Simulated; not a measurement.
# Direct or indirect: TePtS sheet (P3m1)

```
Pt Te S
1.0
     3.80934    0.00000    0.00000
    -1.90467    3.29899    0.00000
     0.00000    0.00000   28.93579
Pt Te S
1 1 1
Direct
  0.33333 0.66667 0.32596
  0.00000 0.00000 0.27631
  0.66667 0.33333 0.36701
```

Method: PBE, independent particles, without spin-orbit coupling, line width 0.1 eV (Gaussian). The band structure gives a fundamental gap of 0.89 eV. The spectrum of vertical transitions near the edge:

```tsv
E (eV)	absorbance (%), E ∥ xy
0.42	0.00
0.54	0.00
0.66	0.00
0.78	0.00
0.90	0.00
1.02	0.04
1.14	1.76
1.26	8.90
1.38	12.41
1.50	13.96
1.62	12.92
1.74	12.74
1.86	12.81
1.98	11.97
2.10	11.27
2.22	10.37
2.34	10.14
2.46	11.18
```

Problem. Is the gap direct or indirect, and about where do vertical transitions set in?

Solution. Indirect, by the band path, whose least direct gap is 1.23 eV. The curves fit this: they stay near zero above 0.89 eV and rise only from about 1.2 eV, though a forbidden direct transition would look alike. Lines are broadened by 0.1 eV, which spreads the edge, and phonons, which would give weak absorption from the fundamental gap up, are left out.

Note: cells built here by substitution need not match a known phase.

Wall times of the underlying runs (PBE, TePtS, 3 atoms, k-mesh 8×8×1, cutoff 420 eV), all on 4 threads of AMD EPYC 9R45 (Zen 5), shared host:

| run | dense mesh | wall time |
| --- | --- | --- |
| cell relaxation | – | 7.9 s |
| SCF and bands | – | 4.2 s |
| SCF and optical response | 15×15×1 | 21 s |

[Logs are printed without paths, hosts, clocks, repeated set-up lines and the standing remarks that a program may print on its own settings, such as how far it seeks lower states.]
